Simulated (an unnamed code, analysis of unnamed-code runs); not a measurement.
# A hop of Cs in CsHgF3 (Pm-3m), charge −1, part 2 of 4

Wanted: path and barrier of a jump of Cs in CsHgF3 (Pm-3m) at charge −1. The case: V_Cs hop (4.5 Å), in a cell of 40 host atoms with 1 Cs taken out.

unnamed code; plane-wave PAW DFT, LDA; nudged elastic band between two relaxed defect structures at fixed charge in a uniform background.

So far: Starting point; Relaxation of the start point, charge −1.

## 3. Relaxation of the end point, charge −1

Level of this step: plane-wave PAW DFT, LDA; relaxation of all atoms of a defect supercell at fixed charge in a uniform background (unnamed code).

The end point is relaxed in the same cell and settings, so that the two energies compare.

qm1.end/input.yaml

```yaml
crystal:
  lattice:
    - [8.97904314, 0.0, 0.0]
    - [0.0, 8.97904314, 0.0]
    - [0.0, 0.0, 8.97904314]
  atoms:
    - { symbol: Cs, position: [0.0, 0.0, 0.0] }
    - { symbol: Hg, position: [0.25, 0.25, 0.25] }
[... 2 atom lines left out ...]
    - { symbol: F, position: [0.25, 0.0, 0.25] }
[... 4 atom lines left out ...]
    - { symbol: F, position: [0.25, 0.0, 0.75] }
[... 1 atom line left out ...]
    - { symbol: Hg, position: [0.25, 0.75, 0.25] }
[... 2 atom lines left out ...]
    - { symbol: F, position: [0.25, 0.5, 0.25] }
[... 1 atom line left out ...]
    - { symbol: Hg, position: [0.25, 0.75, 0.75] }
[... 1 atom line left out ...]
    - { symbol: F, position: [0.25, 0.75, 0.5] }
[... 6 atom lines left out ...]
    - { symbol: Cs, position: [0.5, -0.5, 0.5] }
[... 5 atom lines left out ...]
    - { symbol: Hg, position: [0.75, 0.75, 0.25] }
    - { symbol: F, position: [0.5, 0.75, 0.25] }
[... 2 atom lines left out ...]
    - { symbol: Hg, position: [0.75, 0.75, 0.75] }
    - { symbol: F, position: [0.5, 0.75, 0.75] }
    - { symbol: F, position: [0.75, 0.75, 0.5] }
    - { symbol: F, position: [0.75, 0.5, 0.75] }
total_charge: -1
basis:
  ecutwfc: 420
  xc_grid: 2
hamiltonian:
  xc: lda
kpoints:
  mp_grid: { grid: [1, 1, 1] }
scf:
  occupations: { method: fixed }
  max_iter: 60
output:
  forces: true
relax:
  f_tol: 0.02
  max_steps: 70
  random_displacement: { amplitude: 0.03, seed: 95 }
```

Started as:

```console
$ dft run input.yaml --threads 4 --pin off --max-ram 7536MiB --backend cpu --events-out ev --progress --plain --runs-dir out
```

Numbers of over 12 decimals in the logs are rounded to 6 here.

Log:

```text
[...]
Crystal: 39 atoms, lattice volume = 723.919 Å³
Basis set: ecut = 420 eV, 14147 PW (Γ), exchange–correlation on 128×128×128 points (8 copies of the dense FFT grid, shifted against one another)
Bands: 236, of which v1, the nominal top of the filled ones, is band 196 counted from 1 (195 counted from 0)
Symmetry: 1 space group operations
k-points: 1
[...]
SCF iter   1: F=—  HF=-165767.295953 eV  |F-HF|=—  |Δ(HF+E_count)|=         —  Δρ=2.38e-2  dr2=2.97e0  ethr=1.77e-3  ⟨swp⟩=4.0  Hψ=726  notcnv=0  defer=36
[...]
SCF iter   9: F=-165766.408400 eV  HF=-165766.408398 eV  |F-HF|=1.78e-6  |Δ(HF+E_count)|=   3.70e-6  Δρ=1.01e-5  dr2=1.19e-6  ethr=2.55e-9  ⟨swp⟩=2.0  Hψ=709  notcnv=0
SCF 1 converged in 9 iterations: F = -165766.408400 eV  dr2 = 1.19e-6
[...]
- { symbol: Cs, position: [0.000152, 0.499502, -0.000272] }
    - { symbol: Hg, position: [0.251452, 0.751061, 0.252401] }
    - { symbol: F, position: [-0.008635, 0.750052, 0.249597] }
    - { symbol: F, position: [0.250838, 0.747558, 0.014393] }
[...]
- { symbol: Cs, position: [0.002273, 0.499446, 0.500113] }
    - { symbol: Hg, position: [0.252687, 0.751879, 0.749116] }
[...]
- { symbol: Cs, position: [0.500099, -0.000580, -0.000254] }
    - { symbol: Hg, position: [0.748886, 0.246931, 0.251588] }
[...]
- { symbol: Cs, position: [0.500746, -0.500558, 0.500204] }
    - { symbol: Hg, position: [0.748040, 0.248492, 0.747612] }
[...]
- { symbol: Cs, position: [0.500459, 0.499426, -4.498856741881806e-5] }
    - { symbol: Hg, position: [0.747764, 0.750221, 0.252419] }
[...]
- { symbol: F, position: [0.749658, 0.484994, 0.247875] }
    - { symbol: Hg, position: [0.748966, 0.751778, 0.748421] }
    - { symbol: F, position: [0.493668, 0.736443, 0.765197] }
    - { symbol: F, position: [0.765237, 0.732029, 0.496314] }
    - { symbol: F, position: [0.750119, 0.513127, 0.752328] }
[key lines of the parts left out:]
SCF converged after 9 iterations
Free energy (F): -165767.079562 eV
Fermi energy:    5.562828 eV
```

Run time: 58 s. Hardware: 4 threads of AMD EPYC 7R43, shared host; peak memory 0.83 GiB; 3.5 min of CPU time.

Relaxation path:

| step | energy less that of the first step (eV) | largest force component (eV/Å) |
| --- | --- | --- |
| 1 | 0.0000 | 0.6966 |
| 2 | -0.4611 | 0.1877 |
| 3 | -0.4896 | 0.1320 |
| 4 | -0.5014 | 0.5627 |
| 5 | -0.6217 | 0.2336 |
| 6 | -0.6489 | 0.1569 |
| 7 | -0.6614 | 0.0383 |
| 8 | -0.6627 | 0.0188 |
| 9 | -0.6634 | 0.0120 |
| 10 | -0.6638 | 0.0111 |
| 11 | -0.6645 | 0.0156 |
| 12 | -0.6655 | 0.0261 |
| 13 | -0.6667 | 0.0250 |
| 14 | -0.6653 | 0.0715 |
| 15 | -0.6695 | 0.0378 |
| 16 | -0.6691 | 0.0300 |
| 17 | -0.6704 | 0.0209 |
| 18 | -0.6712 | 0.0034 |

Relaxation steps 14, 16 were tried and not accepted.

The atoms that moved most (Å, from the sites as typed, ahead of the random displacement, the mean shift of all atoms taken out):

```csv
atom,dx,dy,dz,length
F5,-0.140,0.035,-0.152,0.210
F29,0.144,0.148,0.035,0.209
F38,0.134,-0.156,-0.033,0.209
F10,-0.137,-0.038,0.148,0.205
F37,-0.059,-0.117,0.137,0.189
F28,0.062,0.138,0.112,0.188
F23,-0.065,0.118,-0.130,0.187
F33,0.064,-0.134,-0.113,0.186
```

Neighbours of Cs26 at the end:

| atom | distance (Å) |
| --- | --- |
| F28 | 3.160 |
| F38 | 3.163 |
| F33 | 3.166 |
| F20 | 3.172 |
| F29 | 3.176 |
| F15 | 3.181 |
| F35 | 3.185 |
| F39 | 3.186 |
| F9 | 3.189 |
| F19 | 3.190 |
| F23 | 3.190 |
| F37 | 3.193 |

This step gave:

| Property | Result |
| --- | --- |
| free energy | -165767.0796 eV |
| largest move from the ideal geometry of this structure, a common shift of the far atoms taken out | 0.2112 Å |

The relaxation gained 0.671 eV and ended with a largest force component of 0.0034 eV/Å. The end lies within 1 meV of the start.

(Continued in part 3 of 4.)

[Logs are printed without paths, hosts, clocks, repeated set-up lines and the standing remarks that a program may print on its own settings, such as how far it seeks lower states.]

[Hosts, paths, dates, database ids (printed as entryN), source tags and the programs' standing remarks are cut or masked in the printed files.]
